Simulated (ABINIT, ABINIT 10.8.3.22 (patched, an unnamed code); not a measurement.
## LiF (P6_3mc): changed settings of a GW run in ABINIT

A base run on LiF (P6_3mc), then changed inputs.

Main program and level: ABINIT 10.8.3.22 (patched build); LDA and many-body steps on it, plane waves.

**1. Set-up**

It takes space group P6_3mc (No. 186, hexagonal). Conventional cell: a = 3.061 Å, b = 3.061 Å, c = 4.807 Å, α = 90.00°, β = 90.00°, γ = 120.00°. Nearest to Li lie 4 F at 1.85 to 1.86 Å. Nearest to F lie 4 Li at 1.85 to 1.86 Å. Farther neighbours and most contacts between anions are not listed.

The cell and positions are those that the Materials Project relaxed with its own functionals (PBE, PBE+U or r2SCAN), kept fixed. This is not the form that LiF usually takes at ambient conditions.

**2. Screening, 3×3×2 mesh, 35 bands, screening to 114.3 eV**

This step: ABINIT 10.8.3.22 (patched build); RPA screening on LDA, plane waves, norm-conserving pseudopotentials.

The RPA dielectric matrix is built and inverted for each q.

Input file run.abi:

```
acell 3*1.0 Angstrom
rprim 
  3.060939817494 -0.000000000024 0.000000000000
  -1.530469908727 2.650851641417 0.000000000000
  0.000000000000 0.000000000000 4.807324570000
ntypat 2
znucl 3 9
natom 4
typat 1 1 2 2
xred 
  0.333333333333 0.666666666667 0.381154260000
  0.666666666667 0.333333333333 0.881154260000
  0.333333333333 0.666666666667 0.993843740000
  0.666666666667 0.333333333333 0.493843740000
pp_dirpath "pseudos"
pseudos "Li.upf, F.upf"
ecut 36
ngkpt 3 3 2
nshiftk 1
shiftk 0 0 0
kptopt 1
chksymbreak 0
istwfk *1
occopt 1
irdwfk 1
optdriver 3
nband 35
ecuteps 4.2
inclvkb 2
awtr 1
symchi 1
indata_prefix "in"
outdata_prefix "out"
tmpdata_prefix "tmp"
```

The run is started by

```sh
$ abinit run.abi > log
```

Output:

```text
.Version 10.8.3.22 of ABINIT. v10.8.2 released Aug 2026.

 Symmetries : space group P6_3 m c (#186); Bravais hP (primitive hexag.)
[... echo of the input left out ...]
== DATASET  1 ==================================================================
-   mpi_nproc: 1, omp_nthreads: -1 (-1 if OMP is not activated)

--- !DatasetInfo
iteration_state: {dtset: 1, }
dimensions: {natom: 4, nkpt: 6, mband: 35, nsppol: 1, nspinor: 1, nspden: 1, mpw: 2730, }
cutoff_energies: {ecut:  36.0, pawecutdg:  -1.0, }
electrons: {nelect:   2.00000000E+01, charge:   0.00000000E+00, occopt:   1.00000000E+00, tsmear:   1.00000000E-02, }

 SCREENING: Calculation of the susceptibility and dielectric matrices

 Based on a program developped by R.W. Godby, V. Olevano, G. Onida, and L. Reining.
 Incorporated in ABINIT by V. Olevano, G.-M. Rignanese, and M. Torrent.
.Using double precision arithmetic ; gwpc =  8

[... cell and pseudopotentials left out ...]
--------------------------------------------------------------------------------

 ==== K-mesh for the wavefunctions ====
 Number of points in the irreducible wedge :     6
[... list of points left out ...]
 Together with 12 symmetry operations and time-reversal symmetry
 yields    18 points in the full Brillouin Zone.

 ==== Q-mesh for the screening function ====
 Number of points in the irreducible wedge :     6
[... list of points left out ...]
 Together with 12 symmetry operations and time-reversal symmetry
 yields    18 points in the full Brillouin Zone.

 setmesh: FFT mesh size selected  =    20x   20x   36
          total number of points  =        14400

 vcoul_init : cutoff-mode = AUXILIARY_FUNCTION
 q-points for optical limit:   1
     1)      0.000010    0.000020    0.000030

- screening: taking advantage of time-reversal symmetry
- Maximum band index for partially occupied states nbvw = 10
- Remaining bands to be divided among processors   nbcw = 25
- Number of bands treated by each node ~25

 Number of electrons calculated from density =   20.0000; Expected =   20.0000
 average of density, n =  0.075978
 r_s =    1.4647
 omega_plasma =   26.5889 [eV]

 calculating chi0 at frequencies [eV] :
  1    0.000000E+00    0.000000E+00
  2    0.000000E+00    2.658891E+01

--------------------------------------------------------------------------------
  q-point number  1        q = ( 0.000000, 0.000000, 0.000000) [r.l.u.]
--------------------------------------------------------------------------------
[... chi0 elements left out ...]
 For q-point:  0.000010 0.000020 0.000030
  dielectric constant =   1.8577
  dielectric constant without local fields =   1.9371

  Average fulfillment of the sum rule on Im[epsilon] for q-point    1 :     32.74  [%]
[... wings left out ...]
  q-point number  2        q = ( 0.333333, 0.000000, 0.000000) [r.l.u.]
--------------------------------------------------------------------------------
[... chi0 elements left out ...]
  Average fulfillment of the sum rule on Im[epsilon] for q-point    2 :     40.65  [%]

 [... 4 further q-points ...]
```

The job ended after 7.1 s (1 MPI rank of Intel Xeon Platinum 8259CL at 2.50GHz (Skylake/Cascade Lake), shared host; peak memory 0.12 GiB).

This step gave:

```yaml
eps_infinity_with_local_fields_on_this_mesh_along_the_program_s_q_direction: 1.858
the_same_without_local_fields: 1.937
plasma_frequency: 26.59 eV
plane_waves_in_the_screening_matrix: 111
```

Local fields lower ε∞ by 4 %. On a Γ-centred mesh this coarse the value itself is usually too large, while a short band sum pulls it down.

**3. Base**

The self-energy is evaluated for the states that the input lists, and the levels follow from it, in one-shot runs by the linearised quasiparticle equation.

This step: G0W0 on LDA, plane waves, norm-conserving pseudopotentials.

Changes to run.abi since step 2:

```diff
@@ -25,8 +25,15 @@
 irdwfk 1
-optdriver 3
+optdriver 4
 nband 35
+gwcalctyp 0
+ecutsigx 36
+symsigma 1
+nkptgw 1
+kptgw 
+  0.0000000000 0.0000000000 0.0000000000
+bdgw 
+  8 12
 ecuteps 4.2
-inclvkb 2
-awtr 1
-symchi 1
+irdscr 1
+ppmodel 1
 indata_prefix "in"
```

The run is started by

```sh
$ abinit run.abi > log
```

Output:

```text
.Version 10.8.3.22 of ABINIT. v10.8.2 released Aug 2026.

 Symmetries : space group P6_3 m c (#186); Bravais hP (primitive hexag.)
[... echo of the input left out ...]
== DATASET  1 ==================================================================
-   mpi_nproc: 1, omp_nthreads: -1 (-1 if OMP is not activated)

--- !DatasetInfo
iteration_state: {dtset: 1, }
dimensions: {natom: 4, nkpt: 6, mband: 35, nsppol: 1, nspinor: 1, nspden: 1, mpw: 2730, }
cutoff_energies: {ecut:  36.0, pawecutdg:  -1.0, }
electrons: {nelect:   2.00000000E+01, charge:   0.00000000E+00, occopt:   1.00000000E+00, tsmear:   1.00000000E-02, }

 SIGMA: Calculation of the GW corrections

 Based on a program developped by R.W. Godby, V. Olevano, G. Onida, and L. Reining.
 Incorporated in ABINIT by V. Olevano, G.-M. Rignanese, and M. Torrent.
.Using double precision arithmetic ; gwpc =  8

[... cell and pseudopotentials left out ...]
--------------------------------------------------------------------------------

 ==== K-mesh for the wavefunctions ====
 Number of points in the irreducible wedge :     6
[... list of points left out ...]
 Together with 12 symmetry operations and time-reversal symmetry
 yields    18 points in the full Brillouin Zone.

 ==== Q-mesh for screening function ====
 Number of points in the irreducible wedge :     6
[... list of points left out ...]
 Together with 12 symmetry operations and time-reversal symmetry
 yields    18 points in the full Brillouin Zone.

 vcoul_init : cutoff-mode = AUXILIARY_FUNCTION
 q-points for optical limit:   1
     1)      0.000010    0.000020    0.000030
 setmesh: FFT mesh size selected  =    27x   27x   50
          total number of points  =        36450

 Number of electrons calculated from density =   20.0000; Expected =   20.0000
 average of density, n =  0.075978
 r_s =    1.4647
 omega_plasma =   26.5889 [eV]

 === KS Band Gaps ===
  >>>> For spin  1
   Minimum direct gap =   7.6288 [eV], located at k-point      :   0.0000  0.0000  0.0000
   Fundamental gap    =   7.6288 [eV], Top of valence bands at :   0.0000  0.0000  0.0000
                                       Bottom of conduction at :   0.0000  0.0000  0.0000
 SIGMA fundamental parameters:
 PLASMON POLE MODEL  1
 number of plane-waves for SigmaX                 2719
 number of plane-waves for SigmaC and W            111
 number of plane-waves for wavefunctions          2719
 number of bands                                    35
 number of independent spin polarizations            1
 number of spinorial components                      1
 number of k-points in IBZ                           6
 number of q-points in IBZ                           6
 number of symmetry operations                      12
 number of k-points in BZ                           18
 number of q-points in BZ                           18
 number of frequencies for dSigma/dE                 9
 frequency step for dSigma/dE [eV]                0.25
 number of omega for Sigma on real axis              0
 max omega for Sigma on real axis  [eV]           0.00
 zcut for avoiding poles [eV]                     0.10

 EPSILON^-1 parameters (SCR file):
 dimension of the eps^-1 matrix on file            111
 dimension of the eps^-1 matrix used               111
 number of plane-waves for wavefunctions          2719
 number of bands                                    35
 number of q-points in IBZ                           6
 number of frequencies                               2
 number of real frequencies                          1
 number of imag frequencies                          1

 matrix elements of self-energy operator (all in [eV])

 Perturbative Calculation

--- !SelfEnergy_ee
iteration_state: {dtset: 1, }
kpoint     : [   0.000,    0.000,    0.000, ]
spin       : 1
KS_gap     :    7.629
QP_gap     :   12.226
Delta_QP_KS:    4.597
data: !SigmaeeData |
     Band     E0 <VxcDFT>   SigX SigC(E0)      Z dSigC/dE  Sig(E)    E-E0       E
        8  -2.904 -22.386 -30.091   4.774   0.826  -0.210 -24.809  -2.423  -5.326
        9  -2.904 -22.386 -30.091   4.774   0.826  -0.210 -24.809  -2.423  -5.326
       10  -2.751 -22.530 -30.170   4.807   0.826  -0.211 -24.870  -2.340  -5.091
       11   4.878  -9.847  -4.920  -2.420   0.900  -0.111  -7.591   2.257   7.134
       12   9.090 -12.247  -6.707  -2.269   0.885  -0.130  -9.352   2.894  11.984

== END DATASET(S) ==============================================================
================================================================================

 -outvars: echo values of variables after computation  --------
           etotal      0.0000000000E+00
            nband          35
             nkpt           6
          spgroup         186
 [... the other variables as echoed above ...]

 Calculation completed.
```

It took 3.3 s on 1 MPI rank; peak memory 0.12 GiB.

This step gave:

```yaml
g0w0_gap_on_the_points_computed: 12.23 eV
starting_gap_on_the_mesh: 7.629 eV
k_of_the_valence_top: 0, 0, 0
k_of_the_conduction_bottom: 0, 0, 0
z_at_the_valence_top: 0.826
z_at_the_conduction_bottom: 0.9
least_direct_g0w0_gap_on_the_computed_points: 12.23 eV
```

The gap on the mesh goes from 7.63 eV to 12.23 eV, a correction of +4.60 eV.

**4. Broadening of the poles**

Changes to run.abi since step 3:

```diff
@@ -38,2 +38,3 @@
 ppmodel 1
+zcut 1.0 eV
 indata_prefix "in"
```

The run is started by

```sh
$ abinit run.abi > log
```

Output:

```text
.Version 10.8.3.22 of ABINIT. v10.8.2 released Aug 2026.

 Symmetries : space group P6_3 m c (#186); Bravais hP (primitive hexag.)
[... echo of the input left out ...]
== DATASET  1 ==================================================================
-   mpi_nproc: 1, omp_nthreads: -1 (-1 if OMP is not activated)

--- !DatasetInfo
iteration_state: {dtset: 1, }
dimensions: {natom: 4, nkpt: 6, mband: 35, nsppol: 1, nspinor: 1, nspden: 1, mpw: 2730, }
cutoff_energies: {ecut:  36.0, pawecutdg:  -1.0, }
electrons: {nelect:   2.00000000E+01, charge:   0.00000000E+00, occopt:   1.00000000E+00, tsmear:   1.00000000E-02, }

 SIGMA: Calculation of the GW corrections

 Based on a program developped by R.W. Godby, V. Olevano, G. Onida, and L. Reining.
 Incorporated in ABINIT by V. Olevano, G.-M. Rignanese, and M. Torrent.
.Using double precision arithmetic ; gwpc =  8

[... cell and pseudopotentials left out ...]
--------------------------------------------------------------------------------

 ==== K-mesh for the wavefunctions ====
 Number of points in the irreducible wedge :     6
[... list of points left out ...]
 Together with 12 symmetry operations and time-reversal symmetry
 yields    18 points in the full Brillouin Zone.

 ==== Q-mesh for screening function ====
 Number of points in the irreducible wedge :     6
[... list of points left out ...]
 Together with 12 symmetry operations and time-reversal symmetry
 yields    18 points in the full Brillouin Zone.

 vcoul_init : cutoff-mode = AUXILIARY_FUNCTION
 q-points for optical limit:   1
     1)      0.000010    0.000020    0.000030
 setmesh: FFT mesh size selected  =    27x   27x   50
          total number of points  =        36450

 Number of electrons calculated from density =   20.0000; Expected =   20.0000
[...]
number of q-points in IBZ                           6
 number of symmetry operations                      12
 number of k-points in BZ                           18
 number of q-points in BZ                           18
 number of frequencies for dSigma/dE                 9
 frequency step for dSigma/dE [eV]                0.25
 number of omega for Sigma on real axis              0
 max omega for Sigma on real axis  [eV]           0.00
 zcut for avoiding poles [eV]                     1.00

 EPSILON^-1 parameters (SCR file):
 dimension of the eps^-1 matrix on file            111
 dimension of the eps^-1 matrix used               111
 number of plane-waves for wavefunctions          2719
 number of bands                                    35
 number of q-points in IBZ                           6
 number of frequencies                               2
 number of real frequencies                          1
 number of imag frequencies                          1

 matrix elements of self-energy operator (all in [eV])

 Perturbative Calculation

--- !SelfEnergy_ee
iteration_state: {dtset: 1, }
kpoint     : [   0.000,    0.000,    0.000, ]
spin       : 1
KS_gap     :    7.629
QP_gap     :   12.226
Delta_QP_KS:    4.597
data: !SigmaeeData |
     Band     E0 <VxcDFT>   SigX SigC(E0)      Z dSigC/dE  Sig(E)    E-E0       E
        8  -2.904 -22.386 -30.091   4.774   0.826  -0.210 -24.809  -2.423  -5.326
        9  -2.904 -22.386 -30.091   4.774   0.826  -0.210 -24.809  -2.423  -5.326
       10  -2.751 -22.530 -30.170   4.807   0.826  -0.211 -24.870  -2.340  -5.091
       11   4.878  -9.847  -4.920  -2.420   0.900  -0.111  -7.591   2.257   7.134
       12   9.090 -12.247  -6.707  -2.269   0.885  -0.130  -9.352   2.894  11.984

== END DATASET(S) ==============================================================
================================================================================

 -outvars: echo values of variables after computation  --------
           etotal      0.0000000000E+00
            nband          35
             nkpt           6
          spgroup         186
 [... the other variables as echoed above ...]

 Calculation completed.
```

The job ended after 3.2 s (1 MPI rank; peak memory 0.12 GiB).

This step gave:

```
G0W0 gap on the points computed              : 12.23 eV
starting gap on the mesh                     : 7.629 eV
k of the valence top                         : 0, 0, 0
k of the conduction bottom                   : 0, 0, 0
Z at the valence top                         : 0.826
Z at the conduction bottom                   : 0.9
least direct G0W0 gap on the computed points : 12.23 eV
```

Against G0W0 in ABINIT (3×3×2 mesh, 35 bands, screening to 114.3 eV, Godby-Needs plasmon pole), the gap moves by +0.000 eV.

**5. Unknown plasmon-pole model**

Changes to run.abi since step 4:

```diff
@@ -37,4 +37,3 @@
 irdscr 1
-ppmodel 1
-zcut 1.0 eV
+ppmodel 7
 indata_prefix "in"
```

The run is started by

```sh
$ abinit run.abi > log
```

Output:

```text
.Version 10.8.3.22 of ABINIT. v10.8.2 released Aug 2026.

 Symmetries : space group P6_3 m c (#186); Bravais hP (primitive hexag.)
================================================================================
 Values of the parameters that define the memory need of the present run
     intxc =       0    ionmov =       0      iscf =       7    lmnmax =       5
     lnmax =       5     mgfft =      50  mpssoang =       3    mqgrid =    3001
     natom =       4  nloc_mem =       1    nspden =       1   nspinor =       1
    nsppol =       1      nsym =      12    n1xccc =    2501    ntypat =       2
    occopt =       1   xclevel =       1
-    mband =          35        mffmem =           1         mkmem =           6
       mpw =        2730          nfft =       51200          nkpt =           6
================================================================================
  Rough estimation (10% accuracy) of disk space for files :
================================================================================

--------------------------------------------------------------------------------
------------- Echo of variables that govern the present computation ------------
--------------------------------------------------------------------------------
 -outvars: echo values of preprocessed input variables --------
            acell      1.8897261259E+00  1.8897261259E+00  1.8897261259E+00 Bohr

             bdgw           8      12
      chksymbreak           0
             ecut      3.60000000E+01 Hartree
          ecuteps      4.20000000E+00 Hartree
         ecutsigx      3.60000000E+01 Hartree
          ecutwfn      3.60000000E+01 Hartree
-          fftalg         112
           irdscr           1
           irdwfk           1

              ixc       -1012
[...]
--- l  ekb(1:nproj) -->
[...]
pspatm: atomic psp has been read  and splines computed

- F Generated using ONCVPSP code by D. R. Hamann
-  9.00000   7.00000  201202                  znucl, zion, pspdat
12 -1012 2 -1 824                             pspcod,pspxc,lmax,lloc,mmax
     nproj     2     2     1
  pspatm : epsatm=    4.94580260
         --- l  ekb(1:nproj) -->
             0    6.487052    1.061847
             1   -4.029087   -1.312559
             2   -2.364936
 pspatm: atomic psp has been read  and splines computed

   3.02398205E+02                                ecore*ucvol(ha*bohr**3)
--------------------------------------------------------------------------------

 ==== K-mesh for the wavefunctions ====
 Number of points in the irreducible wedge :     6
 Reduced coordinates and weights :

     1)     0.00000000E+00  0.00000000E+00  0.00000000E+00       0.05556
     2)     3.33333333E-01  0.00000000E+00  0.00000000E+00       0.33333
     3)     3.33333333E-01  3.33333333E-01  0.00000000E+00       0.11111
[...]
Together with 12 symmetry operations and time-reversal symmetry
 yields    18 points in the full Brillouin Zone.

 ==== Q-mesh for screening function ====
 Number of points in the irreducible wedge :     6
 Reduced coordinates and weights :

[...]
5)     3.33333333E-01  0.00000000E+00  5.00000000E-01       0.33333
     6)     3.33333333E-01  3.33333333E-01  5.00000000E-01       0.11111

 Together with 12 symmetry operations and time-reversal symmetry
 yields    18 points in the full Brillouin Zone.

 vcoul_init : cutoff-mode = AUXILIARY_FUNCTION
 q-points for optical limit:   1
     1)      0.000010    0.000020    0.000030
 setmesh: FFT mesh size selected  =    27x   27x   50
          total number of points  =        36450

 Number of electrons calculated from density =   20.0000; Expected =   20.0000
 average of density, n =  0.075978
 r_s =    1.4647
 omega_plasma =   26.5889 [eV]

--- !BUG
message: |
    Wrong ppm%model: 7

  Action: contact ABINIT group (please attach the output of `abinit -b`)

--- from the log ---
Wrong ppm%model: 7
```

Elapsed: 2 s, on 1 MPI rank; peak memory 0.12 GiB.

The run stopped with an error after 2 s.

The program's words: Wrong ppm%model: 7

The fault put into this input: unknown plasmon-pole model.

**6. The runs together**

Times are wall times on 1 MPI rank of Intel Xeon Platinum 8259CL at 2.50GHz (Skylake/Cascade Lake), shared host, good to a factor of about two. A run's time includes the screening step that it read.

```csv
run,mesh,bands,screening cutoff (eV),DFT gap (eV),gap on the mesh (eV),direct (eV),ε∞ used,time
base,3×3×2,35,114.3,7.629,12.225,12.225,1.86,10 s
broadening of the poles,3×3×2,35,114.3,7.629,12.225,12.225,1.86,10 s
```

**7. What came out**

```yaml
base: 12.225 eV
broadening_of_the_poles: 12.225 eV
known_limits: not at the basis limit; coarse k mesh
```

What this shows: Broadening of the poles: no change against base (keys changed: zcut). Bands and cutoff are finite, so the gap is not at the basis limit. The miss can reach some tenths of an eV and take either sign; the mesh is an error of its own. In the G0W0 runs levels were corrected at 1 k point alone, so a gap called «on the mesh» is the least over those, and an edge elsewhere would be missed. The 3×3×2 mesh is coarse for this cell, which bears on the long-range parts of exchange and screening.

[Paths, hosts, dates, memory and timing lines, banners, echoed tables and standing remarks are left out of the program output.]

[Logs are printed without paths, hosts, clocks, repeated set-up lines and the standing remarks that a program may print on its own settings, such as how far it seeks lower states.]

[Runs of the session that timed out or met a known fault of the program may be left out.]

[Hosts, paths, dates, database ids (printed as entryN), source tags and the programs' standing remarks are cut or masked in the printed files.]

[G0W0 gaps are taken among the corrected bands and points alone; a level outside them can change the order at an edge.]

[Where the unnamed code stands beside ABINIT at settings called matched, ABINIT's density can come from a denser mesh and the files from another edition; pairs whose starting gaps differed by over 0.03 eV were left out, so agreement reads better than it is.]
